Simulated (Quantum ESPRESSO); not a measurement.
# How the functional moves the magnetism of CuF2

Two starts of CuF2 are run at each rung of the functional.

Program: Quantum ESPRESSO 7.5. Level of theory: LDA with U = 6 eV on Cu d (ortho-atomic projectors); plane waves with GBRV 1.5 LDA potentials, no spin-orbit coupling (settings of the first rung). Results are calculated unless marked as measured.

Report form: the programs' logs are mostly left out.

## Step 1: Set-up

It takes space group P2_1/c (No. 14, monoclinic). Conventional cell: a = 3.320 Å, b = 4.540 Å, c = 5.343 Å, α = 90.00°, β = 121.44°, γ = 90.00°. Nearest to Cu lie 6 F at 1.91 to 2.31 Å. Nearest to F lie 3 Cu at 1.91 to 2.31 Å. Farther neighbours and most contacts between anions are not listed.

The cell comes from the Crystallography Open Database.

## Step 2: Rung 1, start ferro ++

Contents of pw.in:

```
&CONTROL
  calculation = 'scf'
  prefix = 'pwscf'
  outdir = './tmp'
  pseudo_dir = './pseudo'
  disk_io = 'nowf'
  tprnfor = .true.
  tstress = .true.
/
&SYSTEM
  ibrav = 0
  nat = 6
  ntyp = 2
  ecutwfc = 40
  ecutrho = 280
  nbnd = 45
  occupations = 'smearing'
  smearing = 'fd'
  degauss = 0.00999582
  nspin = 2
  starting_magnetization(1) = 0.0526
  starting_magnetization(2) = 0
/
&ELECTRONS
  conv_thr = 1.2d-08
  electron_maxstep = 150
  mixing_beta = 0.3
/
ATOMIC_SPECIES
Cu     63.5460 cu_lda_v1.2.uspp.F.UPF
F      18.9984 f_lda_v1.4.uspp.F.UPF
CELL_PARAMETERS angstrom
   3.3200000000    0.0000000000    0.0000000000
   0.0000000000    4.5400000000    0.0000000000
  -2.7868682953    0.0000000000    4.5589330534
ATOMIC_POSITIONS crystal
Cu      0.0000000000    0.0000000000    0.0000000000
Cu      0.0000000000    0.5000000000    0.5000000000
F       0.2560000000    0.3000000000    0.3000000000
F       0.7440000000    0.8000000000    0.2000000000
F       0.7440000000    0.7000000000    0.7000000000
F       0.2560000000    0.2000000000    0.8000000000
K_POINTS automatic
8 8 8 0 0 0
HUBBARD {ortho-atomic}
U Cu-3d 6.0000
```

Launch:

```bash
$ OMP_NUM_THREADS=1 mpirun -n 4 pw.x -nk 4 -in pw.in > pw.out
```

It took 5 min on 4 MPI ranks of Intel Xeon Platinum 8259CL at 2.50GHz (Skylake/Cascade Lake), shared host; peak memory 0.99 GiB; 20 min of CPU time.

Spin moment in the atom's sphere by atom:

```csv
atom,spin moment in the atom's sphere (μB)
Cu1,0.807
Cu2,0.807
F3,0.088
F4,0.088
F5,0.088
F6,0.088
```

Numbers from this step:

* magnetization: 2 μB
* final state: ferromagnetic

## Step 3: Rung 1, start antiferro +-

Changes to pw.in since step 2:

```diff
@@ -12,6 +12,6 @@
   nat = 6
-  ntyp = 2
+  ntyp = 3
   ecutwfc = 40
   ecutrho = 280
-  nbnd = 45
+  nbnd = 44
   occupations = 'smearing'
@@ -21,3 +21,4 @@
   starting_magnetization(1) = 0.0526
-  starting_magnetization(2) = 0
+  starting_magnetization(2) = -0.0526
+  starting_magnetization(3) = 0
 /
@@ -29,3 +30,4 @@
 ATOMIC_SPECIES
-Cu     63.5460 cu_lda_v1.2.uspp.F.UPF
+Cu1    63.5460 cu_lda_v1.2.uspp.F.UPF
+Cu2    63.5460 cu_lda_v1.2.uspp.F.UPF
 F      18.9984 f_lda_v1.4.uspp.F.UPF
@@ -36,4 +38,4 @@
 ATOMIC_POSITIONS crystal
-Cu      0.0000000000    0.0000000000    0.0000000000
-Cu      0.0000000000    0.5000000000    0.5000000000
+Cu1     0.0000000000    0.0000000000    0.0000000000
+Cu2     0.0000000000    0.5000000000    0.5000000000
 F       0.2560000000    0.3000000000    0.3000000000
@@ -45,2 +47,3 @@
 HUBBARD {ortho-atomic}
-U Cu-3d 6.0000
+U Cu1-3d 6.0000
+U Cu2-3d 6.0000
```

The job ended after 5.9 min (4 MPI ranks; peak memory 1.3 GiB; 24 min of CPU time).

Spin moment in the atom's sphere by atom:

```csv
atom,spin moment in the atom's sphere (μB)
Cu1,0.788
Cu2,-0.787
F3,0.001
F4,-0.001
F5,0.001
F6,-0.001
```

Read from the output:

```yaml
magnetization: 0 μB
final_state: antiferromagnetic
```

## Step 4: Rung 2, start ferro ++

Contents of pw.in:

```
&CONTROL
  calculation = 'scf'
  prefix = 'pwscf'
  outdir = './tmp'
  pseudo_dir = './pseudo'
  disk_io = 'nowf'
  tprnfor = .true.
  tstress = .true.
/
&SYSTEM
  ibrav = 0
  nat = 6
  ntyp = 2
  ecutwfc = 40
  ecutrho = 280
  nbnd = 45
  occupations = 'smearing'
  smearing = 'fd'
  degauss = 0.00999582
  nspin = 2
  starting_magnetization(1) = 0.0526
  starting_magnetization(2) = 0
/
&ELECTRONS
  conv_thr = 1.2d-08
  electron_maxstep = 150
  mixing_beta = 0.3
/
ATOMIC_SPECIES
Cu     63.5460 cu_pbesol_v1.2.uspp.F.UPF
F      18.9984 f_pbesol_v1.4.uspp.F.UPF
CELL_PARAMETERS angstrom
   3.3200000000    0.0000000000    0.0000000000
   0.0000000000    4.5400000000    0.0000000000
  -2.7868682953    0.0000000000    4.5589330534
ATOMIC_POSITIONS crystal
Cu      0.0000000000    0.0000000000    0.0000000000
Cu      0.0000000000    0.5000000000    0.5000000000
F       0.2560000000    0.3000000000    0.3000000000
F       0.7440000000    0.8000000000    0.2000000000
F       0.7440000000    0.7000000000    0.7000000000
F       0.2560000000    0.2000000000    0.8000000000
K_POINTS automatic
8 8 8 0 0 0
HUBBARD {ortho-atomic}
U Cu-3d 6.0000
```

Elapsed: 5.1 min, on 4 MPI ranks; peak memory 0.99 GiB.

Read from the output:

| Item | Value |
| --- | --- |
| magnetization | 2 μB |
| final state | ferromagnetic |
| largest moment | 0.8201 μB |

## Step 5: Rung 2, start antiferro +-

Changes to pw.in since step 4:

```diff
@@ -12,6 +12,6 @@
   nat = 6
-  ntyp = 2
+  ntyp = 3
   ecutwfc = 40
   ecutrho = 280
-  nbnd = 45
+  nbnd = 44
   occupations = 'smearing'
@@ -21,3 +21,4 @@
   starting_magnetization(1) = 0.0526
-  starting_magnetization(2) = 0
+  starting_magnetization(2) = -0.0526
+  starting_magnetization(3) = 0
 /
@@ -29,3 +30,4 @@
 ATOMIC_SPECIES
-Cu     63.5460 cu_pbesol_v1.2.uspp.F.UPF
+Cu1    63.5460 cu_pbesol_v1.2.uspp.F.UPF
+Cu2    63.5460 cu_pbesol_v1.2.uspp.F.UPF
 F      18.9984 f_pbesol_v1.4.uspp.F.UPF
@@ -36,4 +38,4 @@
 ATOMIC_POSITIONS crystal
-Cu      0.0000000000    0.0000000000    0.0000000000
-Cu      0.0000000000    0.5000000000    0.5000000000
+Cu1     0.0000000000    0.0000000000    0.0000000000
+Cu2     0.0000000000    0.5000000000    0.5000000000
 F       0.2560000000    0.3000000000    0.3000000000
@@ -45,2 +47,3 @@
 HUBBARD {ortho-atomic}
-U Cu-3d 6.0000
+U Cu1-3d 6.0000
+U Cu2-3d 6.0000
```

It took 7 min on 4 MPI ranks; peak memory 1.3 GiB; 28 min of CPU time.

Read from the output:

| Item | Value |
| --- | --- |
| magnetization | 0 μB |
| final state | antiferromagnetic |
| largest moment | 0.8027 μB |

## Step 6: Rung 3, start ferro ++

Contents of pw.in:

```
&CONTROL
  calculation = 'scf'
  prefix = 'pwscf'
  outdir = './tmp'
  pseudo_dir = './pseudo'
  disk_io = 'nowf'
  tprnfor = .true.
  tstress = .true.
/
&SYSTEM
  ibrav = 0
  nat = 6
  ntyp = 2
  ecutwfc = 40
  ecutrho = 280
  nbnd = 45
  occupations = 'smearing'
  smearing = 'fd'
  degauss = 0.00999582
  nspin = 2
  starting_magnetization(1) = 0.0526
  starting_magnetization(2) = 0
/
&ELECTRONS
  conv_thr = 1.2d-08
  electron_maxstep = 150
  mixing_beta = 0.3
/
ATOMIC_SPECIES
Cu     63.5460 cu_pbe_v1.2.uspp.F.UPF
F      18.9984 f_pbe_v1.4.uspp.F.UPF
CELL_PARAMETERS angstrom
   3.3200000000    0.0000000000    0.0000000000
   0.0000000000    4.5400000000    0.0000000000
  -2.7868682953    0.0000000000    4.5589330534
ATOMIC_POSITIONS crystal
Cu      0.0000000000    0.0000000000    0.0000000000
Cu      0.0000000000    0.5000000000    0.5000000000
F       0.2560000000    0.3000000000    0.3000000000
F       0.7440000000    0.8000000000    0.2000000000
F       0.7440000000    0.7000000000    0.7000000000
F       0.2560000000    0.2000000000    0.8000000000
K_POINTS automatic
8 8 8 0 0 0
HUBBARD {ortho-atomic}
U Cu-3d 6.0000
```

The job ended after 4.9 min (4 MPI ranks; peak memory 0.99 GiB; 20 min of CPU time).

This step gave:

```yaml
magnetization: 2 μB
final_state: ferromagnetic
largest_moment: 0.8259 μB
```

## Step 7: Rung 3, start antiferro +-

Changes to pw.in since step 6:

```diff
@@ -12,6 +12,6 @@
   nat = 6
-  ntyp = 2
+  ntyp = 3
   ecutwfc = 40
   ecutrho = 280
-  nbnd = 45
+  nbnd = 44
   occupations = 'smearing'
@@ -21,3 +21,4 @@
   starting_magnetization(1) = 0.0526
-  starting_magnetization(2) = 0
+  starting_magnetization(2) = -0.0526
+  starting_magnetization(3) = 0
 /
@@ -29,3 +30,4 @@
 ATOMIC_SPECIES
-Cu     63.5460 cu_pbe_v1.2.uspp.F.UPF
+Cu1    63.5460 cu_pbe_v1.2.uspp.F.UPF
+Cu2    63.5460 cu_pbe_v1.2.uspp.F.UPF
 F      18.9984 f_pbe_v1.4.uspp.F.UPF
@@ -36,4 +38,4 @@
 ATOMIC_POSITIONS crystal
-Cu      0.0000000000    0.0000000000    0.0000000000
-Cu      0.0000000000    0.5000000000    0.5000000000
+Cu1     0.0000000000    0.0000000000    0.0000000000
+Cu2     0.0000000000    0.5000000000    0.5000000000
 F       0.2560000000    0.3000000000    0.3000000000
@@ -45,2 +47,3 @@
 HUBBARD {ortho-atomic}
-U Cu-3d 6.0000
+U Cu1-3d 6.0000
+U Cu2-3d 6.0000
```

Run time: 6.8 min. Hardware: 4 MPI ranks; peak memory 1.3 GiB.

Numbers from this step:

| Quantity | Value |
| --- | --- |
| magnetization | 0 μB |
| final state | antiferromagnetic |
| largest moment | 0.8097 μB |

## Step 8: Rung 4, start ferro ++

Changes to pw.in since step 7:

```diff
@@ -12,6 +12,7 @@
   nat = 6
-  ntyp = 3
+  ntyp = 2
   ecutwfc = 40
   ecutrho = 280
-  nbnd = 44
+  nbnd = 45
+  input_dft = 'wc'
   occupations = 'smearing'
@@ -21,4 +22,3 @@
   starting_magnetization(1) = 0.0526
-  starting_magnetization(2) = -0.0526
-  starting_magnetization(3) = 0
+  starting_magnetization(2) = 0
 /
@@ -30,4 +30,3 @@
 ATOMIC_SPECIES
-Cu1    63.5460 cu_pbe_v1.2.uspp.F.UPF
-Cu2    63.5460 cu_pbe_v1.2.uspp.F.UPF
+Cu     63.5460 cu_pbe_v1.2.uspp.F.UPF
 F      18.9984 f_pbe_v1.4.uspp.F.UPF
@@ -38,4 +37,4 @@
 ATOMIC_POSITIONS crystal
-Cu1     0.0000000000    0.0000000000    0.0000000000
-Cu2     0.0000000000    0.5000000000    0.5000000000
+Cu      0.0000000000    0.0000000000    0.0000000000
+Cu      0.0000000000    0.5000000000    0.5000000000
 F       0.2560000000    0.3000000000    0.3000000000
@@ -47,3 +46,2 @@
 HUBBARD {ortho-atomic}
-U Cu1-3d 6.0000
-U Cu2-3d 6.0000
+U Cu-3d 6.0000
```

Elapsed: 4.9 min, on 4 MPI ranks; peak memory 0.99 GiB; 20 min of CPU time.

Read from the output:

| Quantity | Value |
| --- | --- |
| magnetization | 2 μB |
| final state | ferromagnetic |
| largest moment | 0.8212 μB |

## Step 9: Rung 4, start antiferro +-

Changes to pw.in since step 8:

```diff
@@ -12,6 +12,6 @@
   nat = 6
-  ntyp = 2
+  ntyp = 3
   ecutwfc = 40
   ecutrho = 280
-  nbnd = 45
+  nbnd = 44
   input_dft = 'wc'
@@ -22,3 +22,4 @@
   starting_magnetization(1) = 0.0526
-  starting_magnetization(2) = 0
+  starting_magnetization(2) = -0.0526
+  starting_magnetization(3) = 0
 /
@@ -30,3 +31,4 @@
 ATOMIC_SPECIES
-Cu     63.5460 cu_pbe_v1.2.uspp.F.UPF
+Cu1    63.5460 cu_pbe_v1.2.uspp.F.UPF
+Cu2    63.5460 cu_pbe_v1.2.uspp.F.UPF
 F      18.9984 f_pbe_v1.4.uspp.F.UPF
@@ -37,4 +39,4 @@
 ATOMIC_POSITIONS crystal
-Cu      0.0000000000    0.0000000000    0.0000000000
-Cu      0.0000000000    0.5000000000    0.5000000000
+Cu1     0.0000000000    0.0000000000    0.0000000000
+Cu2     0.0000000000    0.5000000000    0.5000000000
 F       0.2560000000    0.3000000000    0.3000000000
@@ -46,2 +48,3 @@
 HUBBARD {ortho-atomic}
-U Cu-3d 6.0000
+U Cu1-3d 6.0000
+U Cu2-3d 6.0000
```

Run time: 8.3 min. Hardware: 4 MPI ranks; peak memory 1.3 GiB.

Residual by cycle:

cycle, log10 residual and a bar from the least value:
```
        1        1.0 ##############################
        2        0.0 ##########################
        3       -0.4 #########################
        5       -1.7 ####################
        6       -2.7 ################
        7       -2.7 ################
        8       -4.0 ###########
        9       -3.6 #############
       10       -4.5 #########
       12       -4.0 ###########
       13       -5.9 ####
       14       -6.9
```

The run was cut off at its time limit.

After 14 cycles the residual stands at 1.4e-7.

## Step 10: Rung 5, start ferro ++

Contents of pw.in:

```
&CONTROL
  calculation = 'scf'
  prefix = 'pwscf'
  outdir = './tmp'
  pseudo_dir = './pseudo'
  disk_io = 'nowf'
  tprnfor = .true.
  tstress = .true.
/
&SYSTEM
  ibrav = 0
  nat = 6
  ntyp = 2
  ecutwfc = 40
  ecutrho = 280
  nbnd = 45
  input_dft = 'revpbe'
  occupations = 'smearing'
  smearing = 'fd'
  degauss = 0.00999582
  nspin = 2
  starting_magnetization(1) = 0.0526
  starting_magnetization(2) = 0
/
&ELECTRONS
  conv_thr = 1.2d-08
  electron_maxstep = 150
  mixing_beta = 0.3
/
ATOMIC_SPECIES
Cu     63.5460 cu_pbe_v1.2.uspp.F.UPF
F      18.9984 f_pbe_v1.4.uspp.F.UPF
CELL_PARAMETERS angstrom
   3.3200000000    0.0000000000    0.0000000000
   0.0000000000    4.5400000000    0.0000000000
  -2.7868682953    0.0000000000    4.5589330534
ATOMIC_POSITIONS crystal
Cu      0.0000000000    0.0000000000    0.0000000000
Cu      0.0000000000    0.5000000000    0.5000000000
F       0.2560000000    0.3000000000    0.3000000000
F       0.7440000000    0.8000000000    0.2000000000
F       0.7440000000    0.7000000000    0.7000000000
F       0.2560000000    0.2000000000    0.8000000000
K_POINTS automatic
8 8 8 0 0 0
HUBBARD {ortho-atomic}
U Cu-3d 6.0000
```

Run time: 3.3 min. Hardware: 4 MPI ranks; peak memory 0.98 GiB.

Residual by cycle:

cycle, log10 residual and a bar from the least value:
```
        1        0.9 ##############################
        2        0.0 ########################
        3       -0.2 ######################
        4       -1.1 #################
        5       -2.4 ########
        6       -2.7 ######
        7       -3.6
```

The run was cut off at its time limit.

After 7 cycles the residual stands at 2.4e-4.

## Step 11: Rung 5, start antiferro +-

Changes to pw.in since step 10:

```diff
@@ -12,6 +12,6 @@
   nat = 6
-  ntyp = 2
+  ntyp = 3
   ecutwfc = 40
   ecutrho = 280
-  nbnd = 45
+  nbnd = 44
   input_dft = 'revpbe'
@@ -22,3 +22,4 @@
   starting_magnetization(1) = 0.0526
-  starting_magnetization(2) = 0
+  starting_magnetization(2) = -0.0526
+  starting_magnetization(3) = 0
 /
@@ -30,3 +31,4 @@
 ATOMIC_SPECIES
-Cu     63.5460 cu_pbe_v1.2.uspp.F.UPF
+Cu1    63.5460 cu_pbe_v1.2.uspp.F.UPF
+Cu2    63.5460 cu_pbe_v1.2.uspp.F.UPF
 F      18.9984 f_pbe_v1.4.uspp.F.UPF
@@ -37,4 +39,4 @@
 ATOMIC_POSITIONS crystal
-Cu      0.0000000000    0.0000000000    0.0000000000
-Cu      0.0000000000    0.5000000000    0.5000000000
+Cu1     0.0000000000    0.0000000000    0.0000000000
+Cu2     0.0000000000    0.5000000000    0.5000000000
 F       0.2560000000    0.3000000000    0.3000000000
@@ -46,2 +48,3 @@
 HUBBARD {ortho-atomic}
-U Cu-3d 6.0000
+U Cu1-3d 6.0000
+U Cu2-3d 6.0000
```

Run time: 4.2 min. Hardware: 4 MPI ranks; peak memory 1.3 GiB.

Residual by cycle:

cycle, log10 residual and a bar from the least value:
```
        1        1.0 ##############################
        2        0.0 ######################
        3       -0.3 ####################
        4       -1.2 #############
        5       -2.5 ##
        6       -2.9
```

The run was cut off at its time limit.

After 6 cycles the residual stands at 0.0014.

## Step 12: Rung 6, start ferro ++

Contents of pw.in:

```
&CONTROL
  calculation = 'scf'
  prefix = 'pwscf'
  outdir = './tmp'
  pseudo_dir = './pseudo'
  disk_io = 'nowf'
  tprnfor = .true.
  tstress = .true.
/
&SYSTEM
  ibrav = 0
  nat = 6
  ntyp = 2
  ecutwfc = 40
  ecutrho = 280
  nbnd = 45
  input_dft = 'rpbe'
  occupations = 'smearing'
  smearing = 'fd'
  degauss = 0.00999582
  nspin = 2
  starting_magnetization(1) = 0.0526
  starting_magnetization(2) = 0
/
&ELECTRONS
  conv_thr = 1.2d-08
  electron_maxstep = 150
  mixing_beta = 0.3
/
ATOMIC_SPECIES
Cu     63.5460 cu_pbe_v1.2.uspp.F.UPF
F      18.9984 f_pbe_v1.4.uspp.F.UPF
CELL_PARAMETERS angstrom
   3.3200000000    0.0000000000    0.0000000000
   0.0000000000    4.5400000000    0.0000000000
  -2.7868682953    0.0000000000    4.5589330534
ATOMIC_POSITIONS crystal
Cu      0.0000000000    0.0000000000    0.0000000000
Cu      0.0000000000    0.5000000000    0.5000000000
F       0.2560000000    0.3000000000    0.3000000000
F       0.7440000000    0.8000000000    0.2000000000
F       0.7440000000    0.7000000000    0.7000000000
F       0.2560000000    0.2000000000    0.8000000000
K_POINTS automatic
8 8 8 0 0 0
HUBBARD {ortho-atomic}
U Cu-3d 6.0000
```

The job ended after 52 s (4 MPI ranks; peak memory 0.97 GiB).

The run was cut off at its time limit.

## Step 13: Rung 6, start antiferro +-

Changes to pw.in since step 12:

```diff
@@ -12,6 +12,6 @@
   nat = 6
-  ntyp = 2
+  ntyp = 3
   ecutwfc = 40
   ecutrho = 280
-  nbnd = 45
+  nbnd = 44
   input_dft = 'rpbe'
@@ -22,3 +22,4 @@
   starting_magnetization(1) = 0.0526
-  starting_magnetization(2) = 0
+  starting_magnetization(2) = -0.0526
+  starting_magnetization(3) = 0
 /
@@ -30,3 +31,4 @@
 ATOMIC_SPECIES
-Cu     63.5460 cu_pbe_v1.2.uspp.F.UPF
+Cu1    63.5460 cu_pbe_v1.2.uspp.F.UPF
+Cu2    63.5460 cu_pbe_v1.2.uspp.F.UPF
 F      18.9984 f_pbe_v1.4.uspp.F.UPF
@@ -37,4 +39,4 @@
 ATOMIC_POSITIONS crystal
-Cu      0.0000000000    0.0000000000    0.0000000000
-Cu      0.0000000000    0.5000000000    0.5000000000
+Cu1     0.0000000000    0.0000000000    0.0000000000
+Cu2     0.0000000000    0.5000000000    0.5000000000
 F       0.2560000000    0.3000000000    0.3000000000
@@ -46,2 +48,3 @@
 HUBBARD {ortho-atomic}
-U Cu-3d 6.0000
+U Cu1-3d 6.0000
+U Cu2-3d 6.0000
```

Elapsed: 46 s, on 4 MPI ranks; peak memory 1.2 GiB.

The run was cut off at its time limit.

## Step 14: Side by side

Ladder, by row:

```csv
rung,functional,potentials,state from the first start,state from the second start,second less first (meV a seeded atom),"moment, first (μB)","moment, second (μB)",CPU time (s)
1,LDA,GBRV 1.5 LDA,ferromagnetic,antiferromagnetic,-22.97,0.8074,0.7876,2620
2,PBEsol,GBRV 1.5 PBEsol,ferromagnetic,antiferromagnetic,-20.91,0.8201,0.8027,2898
3,PBE,GBRV 1.5 PBE,ferromagnetic,antiferromagnetic,-19.91,0.8259,0.8097,2829
```

## Step 15: Results

| Quantity | Value |
| --- | --- |
| range of the largest moment, first start | 0.807 to 0.826 μB; second start 0.788 to 0.810 μB |
| range of CPU time | 44 min to 48 min |
| range of the energy difference | -23.0 to -19.9 meV a seeded atom |

What this shows: For the first start the functionals give moments from 0.807 to 0.826 μB; all use the same cell, so differences in their own lattice constants don't enter. Rungs 4, 5 and 6 use pseudopotentials made with another functional. Energies are free energies at an electronic temperature of 1580 K, which lowers moments and differences where the moments are itinerant.

[Logs and program files are shortened in this print: banners, set-up blocks, solver, clock and traceback lines can be left out without a mark of their own.]

[Logs are printed without paths, hosts, clocks, repeated set-up lines and the standing remarks that a program may print on its own settings, such as how far it seeks lower states.]

[Hosts, paths, dates, database ids (printed as entryN), source tags and the programs' standing remarks are cut or masked in the printed files.]

[Where a cell is said to come from a database of computed structures, the database is the Materials Project.]
